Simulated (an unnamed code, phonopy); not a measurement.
# MgS (Niningerite): B_T against temperature, fitted and tested on a withheld row

System: MgS (Niningerite), 1 Mg and 1 S in the cell, space group Fm-3m. Cell as run: a = 3.664, b = 3.664, c = 3.664 Å, angles 60.0, 60.0, 60.0°, 2 atoms. From the study “MgS (Niningerite, Fm-3m): thermal expansion from first principles”.

Method: DFT PBEsol, scalar-relativistic, plane waves, PAW (unnamed code).

Phonopy-qha, vinet fit of F(V) at each temperature.

Results; the value marked ? is withheld:

```tsv
temperature (K)	B_T (GPa)
100	75.68
150	74.84
200	73.87
250	72.85
300	71.78
350	70.67
400	69.54
450	68.37
500	67.18
550	?
600	64.69
650	63.41
700	62.09
750	60.74
```

What B_T should the row at temperature = 550 K hold? Fit a suitable law to the other rows.

**Law.** Once most modes are excited, both the growth of the volume and the vibrations' own part of the curvature go almost in proportion to T, so B_T is close to a straight line. Only rows from 300 K up are used. In symbols, B_T = c0 + c1 τ, τ = T/100 K, with B_T in GPa.

**Fit.** Least squares on 9 rows: the means are 5.22222 for τ and 66.4967 for the value; the sums about the means are Sxx = 20.5556 and Sxy = -50.4483. So c1 = Sxy/Sxx = -2.4542 and c0 = 66.4967 − c1 × 5.22222 = 79.3133.

```tsv
temperature (K)	τ	computed	fit	computed − fit
300	3	71.78	71.951	-0.171
350	3.5	70.67	70.724	-0.054
400	4	69.54	69.496	0.044
450	4.5	68.37	68.269	0.101
500	5	67.18	67.042	0.138
600	6	64.69	64.588	0.102
650	6.5	63.41	63.361	0.049
700	7	62.09	62.134	-0.044
750	7.5	60.74	60.907	-0.167
```

The modulus falls by 2.45 GPa for each 100 K, 3.4 % of its value at 300 K.

**Prediction.** At temperature = 550 K, τ = 5.5, so the law predicts 65.815 GPa. The computed value is 65.95 GPa, 0.135 above the prediction (0.2 % of it). The row lies between fitted rows, so this is an interpolation. The miss is about equal to the rms residual of the fit, 0.108.

Measured cost of this study's runs, whether or not they are used above (unnamed code, PBEsol, MgS, 2 atoms), all on 4 threads of Intel Xeon Platinum 8488C (Sapphire Rapids), shared host:

| run | k-mesh | cutoff | q-mesh | runs | wall time |
| --- | --- | --- | --- | --- | --- |
| SCF | 6×6×6 | 420 eV | – | 1 | 1.4 s |
| cell relaxation | 8×8×8 | 420 eV | – | 2 | 0.6 to 2.1 s each |
| cell relaxation | 8×8×8 | 550 eV | – | 1 | 0.64 s |
| DFPT phonons and thermal expansion | 8×8×8 | 550 eV | 4×4×4 | 1 | 4.6 min |
| DFPT phonons and thermal expansion | 12×12×12 | 487.2 eV | 4×4×4 | 1 | 11 min |
| DFPT phonons and thermal expansion | 8×8×8 | 487.2 eV | 4×4×4 | 1 | 4.2 min |

[Logs are printed without paths, hosts, clocks, repeated set-up lines and the standing remarks that a program may print on its own settings, such as how far it seeks lower states.]

[Hosts, paths, dates, database ids (printed as entryN), source tags and the programs' standing remarks are cut or masked in the printed files.]

[A step with changed settings may run another functional than the one named; its input shows which.]

[Pressures of single members of a volume series are the stress at the run's cutoff; with an incomplete basis they can lie off −dE/dV of the same runs, and they are not shown converged.]
